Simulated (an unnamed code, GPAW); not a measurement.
# Energy-loss spectra of GeS2 (model structure) at finite momentum

What would EELS show for GeS2 (model structure) at finite q? The structure is a model built here, which may or may not match a known phase. The cell is first relaxed with the unnamed code.

Main program and level: GPAW 26.7.0; DFT, PBE, plane-wave PAW (GPAW data sets), scalar-relativistic, RPA, finite momentum transfer.

Most raw output is cut from this account.

## Step 1: Set-up

The cell holds 3 atoms: 1 Ge and 2 S. Cell: a = 3.496 Å, b = 3.496 Å, c = 29.358 Å, α = 90.0°, β = 90.0°, γ = 120.0°. All Sn replaced by Ge in a single layer of SnS2. Vacuum lies along c. The height across the vacuum is the one that the program set for its solve, not the one typed.

## Step 2: Relaxation

Spectra hang on bond lengths, so the cell is first brought to its minimum.

This step: DFT, PBE, plane-wave PAW, default files, scalar-relativistic, relaxation (unnamed code).

Input file input.yaml:

```yaml
crystal:
  lattice:
    - [3.495740919, 0.0, 0.0]
    - [-1.7478704595, 3.0274004409, 0.0]
    - [0.0, 0.0, 18.92206428]
  atoms:
    - { symbol: Ge, position: [0.0, 0.0, 0.5] }
    - { symbol: S, position: [0.6666666667, 0.3333333333, 0.57342993] }
    - { symbol: S, position: [0.3333333333, 0.6666666667, 0.42657007] }
  periodic: [true, true, false]
kpoints:
  mp_grid: { grid: [7, 7, 1] }
scf:
  occupations: { method: fermi_dirac, width: 0.05 }
hamiltonian:
  xc: pbe
output:
  forces: true
  stress: true
relax:
  f_tol: 0.02
  max_steps: 50
  cell: {}
```

On the command line:

```
$ dft run input.yaml --threads 1 --pin off --max-ram 4096MiB --backend cpu --events-out ev --progress --plain --runs-dir out
```

It took 11 s on 1 thread of Arm Neoverse V2, shared host; peak memory 0.44 GiB.

With the open boundary the program solves in a cell lengthened to 29.4 Å along the normal; volumes below are of that cell.

Relaxation path:

```
step  energy less that of the first step (eV)  largest force component (eV/Å)  volume (Å³)
   1                                   0.0000                          0.0723       310.69
   2                                  -0.0118                          0.1791       302.89
   3                                  -0.0024                          0.3843       299.76
   4                                  -0.0145                          0.0058       302.10
  5*                                  -0.0143                          0.0058       302.10
```

Relaxation steps marked * repeat the geometry before them on a plane-wave basis chosen anew for their cell, so energy and pressure can jump there. Relaxation step 3 was tried and not accepted.

The run keeps the 12 symmetry operations that it works with, so distortions that break them were not tested.

```
cell as run  before  after  change
      a (Å)   3.496  3.447  -1.4 %
      b (Å)   3.496  3.447  -1.4 %
```

Final coordinates:

```xyz
3
Lattice="3.4471 0.0000 0.0000 -1.7235 2.9852 0.0000 0.0000 0.0000 29.3578" Properties=species:S:1:pos:R:3
Ge    0.0000    0.0000    9.4610
S     1.7235    0.9951   10.8569
S     0.0000    1.9902    8.0652
```

The relaxation ends with a largest force component of 0.0058 eV/Å.

## Step 3: Ground state

The self-consistent density comes first; it also tells whether there is a gap, which decides the occupations and the need for a Drude term.

This step: DFT, PBE, plane-wave PAW (GPAW data sets), scalar-relativistic, ground state (GPAW 26.7.0).

The cell differs from the one that the last finished run ended in (c 29.358 → 18.922 Å).

Input file gs.py:

```python
from ase import Atoms
from ase.dft.bandgap import bandgap
from gpaw import GPAW, PW, FermiDirac

atoms = Atoms(['Ge', 'S', 'S'],
              cell=[[3.447065999349, 0.000000000029, 0.000000000000],
                    [-1.723532999699, 2.985246723943, 0.000000000000],
                    [0.000000000000, 0.000000000000, 18.922064280000]],
              scaled_positions=[[1.000000000000, 1.000000000000, 0.500000000000],
                                [0.666666666667, 0.333333333333, 0.573769893500],
                                [0.333333333333, 0.666666666667, 0.426230106500]],
              pbc=[True, True, False])
atoms.calc = GPAW(mode=PW(450), xc='PBE', kpts={'size': (8, 8, 1), 'gamma': True},
                  occupations=FermiDirac(0.05), maxiter=150, txt='gs.txt')
print('energy (eV)', atoms.get_potential_energy())
print('Fermi level (eV)', atoms.calc.get_fermi_level())
print('valence electrons', atoms.calc.get_number_of_electrons())
print('gap (eV)', bandgap(atoms.calc, output=None)[0])
print('direct gap (eV)', bandgap(atoms.calc, direct=True, output=None)[0])
atoms.calc.write('gs.gpw')
```

On the command line:

```
$ OMP_NUM_THREADS=1 python gs.py
```

Numbers from this step:

```
energy                 : -13.32 eV
Fermi energy           : -2.597 eV
gap on the k-mesh      : 0.7371 eV
direct gap on the mesh : 1.160 eV
electrons              : 16
```

There is a gap, 0.74 eV on this mesh (points off the mesh can give less).

## Step 4: Bands for the response

At the fixed density, many empty bands are solved on the mesh of the response, since the spectrum sums over them.

This step: DFT, PBE, plane-wave PAW (GPAW data sets), scalar-relativistic, bands at fixed density (GPAW 26.7.0).

Input file nscf.py:

```python
from ase.dft.bandgap import bandgap
from gpaw import GPAW, FermiDirac

calc = GPAW('gs.gpw').fixed_density(kpts={'size': (24, 24, 1), 'gamma': True}, nbands=49, convergence={'bands': 43},
                                    occupations=FermiDirac(0.001), txt='nscf.txt')
print('gap (eV)', bandgap(calc, output=None)[0])
print('direct gap (eV)', bandgap(calc, direct=True, output=None)[0])
print('top band over the Fermi level (eV)', min(calc.get_eigenvalues(kpt=k)[42] for k in range(len(calc.get_ibz_k_points()))) - calc.get_fermi_level())
calc.write('full.gpw', mode='all')
```

On the command line:

```
$ OMP_NUM_THREADS=1 python nscf.py
```

## Step 5: Loss at finite momentum

At finite momentum transfer the loss function −Im 1/ε shows plasmons and single-particle transitions.

This step: DFT, PBE, plane-wave PAW (GPAW data sets), scalar-relativistic, RPA, finite momentum transfer (GPAW 26.7.0).

Input file eels.py:

```python
import numpy as np
from gpaw.response.df import DielectricFunction

df = DielectricFunction('full.gpw', frequencies={'type': 'nonlinear', 'domega0': 0.03, 'omega2': 8},
                        ecut=30,
                        eta=0.1,
                        nbands=43,
                        truncation='2D',
                        txt='df.txt')
for i, q_c in enumerate([[0.0833333333, 0.0000000000, 0.0000000000], [0.1666666667, 0.0000000000, 0.0000000000], [0.3333333333, 0.0000000000, 0.0000000000], [0.5000000000, 0.0000000000, 0.0000000000], [0.7500000000, 0.0000000000, 0.0000000000], [1.0000000000, 0.0000000000, 0.0000000000]]):
    df.get_eels_spectrum(xc='RPA', q_c=np.array(q_c), filename=f'eels_{i}.csv')
```

On the command line:

```
$ OMP_NUM_THREADS=1 python eels.py
```

This step gave:

| Property | Result |
| --- | --- |
| centre of weight of the strongest loss peak in the window | 11.90 eV |

The loss function −Im 1/ε(q,E) has structure finer than the step of the table below, so its rows give means over 1 eV, whole bins alone (the curve runs from 0 to 19.0 eV). Peaks (eV: height): q = 0.18 Å⁻¹ 8.5: 0.957, 12.0: 1.25; q = 0.35 Å⁻¹ 8.6: 0.478, 16.2: 0.831; q = 0.70 Å⁻¹ 9.5: 0.213; q = 1.05 Å⁻¹ 3.8: 0.0458, 8.6: 0.129, 11.5: 0.149; q = 1.58 Å⁻¹ 14.7: 0.124.

The momentum lies along (0.87, 0.50, 0.00); shown as far as the bands summed reach, 19 eV; for a sheet the height is as the program scales it. Table of loss function −Im 1/ε(q,E) by energy loss; means over each step:

```
energy loss (eV)  q = 0.18 Å⁻¹  q = 0.35 Å⁻¹  q = 0.70 Å⁻¹  q = 1.05 Å⁻¹  q = 1.58 Å⁻¹
               1       0.00468       0.00187       0.00114       0.00129        7.6e-4
               2        0.0274        0.0131        0.0100       0.00820       0.00501
               3        0.0609        0.0383        0.0278        0.0176       0.00959
               4         0.115        0.0414        0.0230        0.0265        0.0135
               5         0.140        0.0581        0.0243        0.0141        0.0215
               6         0.234        0.0752        0.0454        0.0321        0.0264
               7         0.319         0.133        0.0690        0.0765        0.0419
               8         0.717         0.275         0.149         0.114        0.0678
               9         0.756         0.420         0.206         0.113        0.0722
              10         0.823         0.386         0.199        0.0976        0.0691
              11          1.11         0.425         0.150         0.124        0.0772
              12          1.14         0.541         0.192         0.129         0.111
              13         0.938         0.557         0.202         0.144         0.108
              14         0.829         0.618         0.255         0.151         0.110
              15         0.821         0.684         0.287         0.160         0.113
              16         0.677         0.779         0.324         0.170        0.0971
              17         0.483         0.721         0.379         0.172         0.115
              18         0.349         0.593         0.459         0.198         0.136
```

## Step 6: Results

| Quantity | Value |
| --- | --- |
| centre of weight of the strongest loss peak in the window (loss at finite momentum, q = 0.17 per Å) | 11.9 eV |

What this shows: At q = 0.18 Å⁻¹ the loss function has distinct maxima near 8.5 eV, 11.2 eV and 12.0 eV. Heights and fine structure depend on the k-mesh and the broadening typed. The window ends at 19 eV, and stronger loss can lie above it. Excitons are missing, and the PBE gap sets the onset of loss too low as a rule.

[Machine, clock and banner lines and Python warnings are left out of the logs.]

[Logs are printed without paths, hosts, clocks, repeated set-up lines and the standing remarks that a program may print on its own settings, such as how far it seeks lower states.]

[Hosts, paths, dates, database ids (printed as entryN), source tags and the programs' standing remarks are cut or masked in the printed files.]
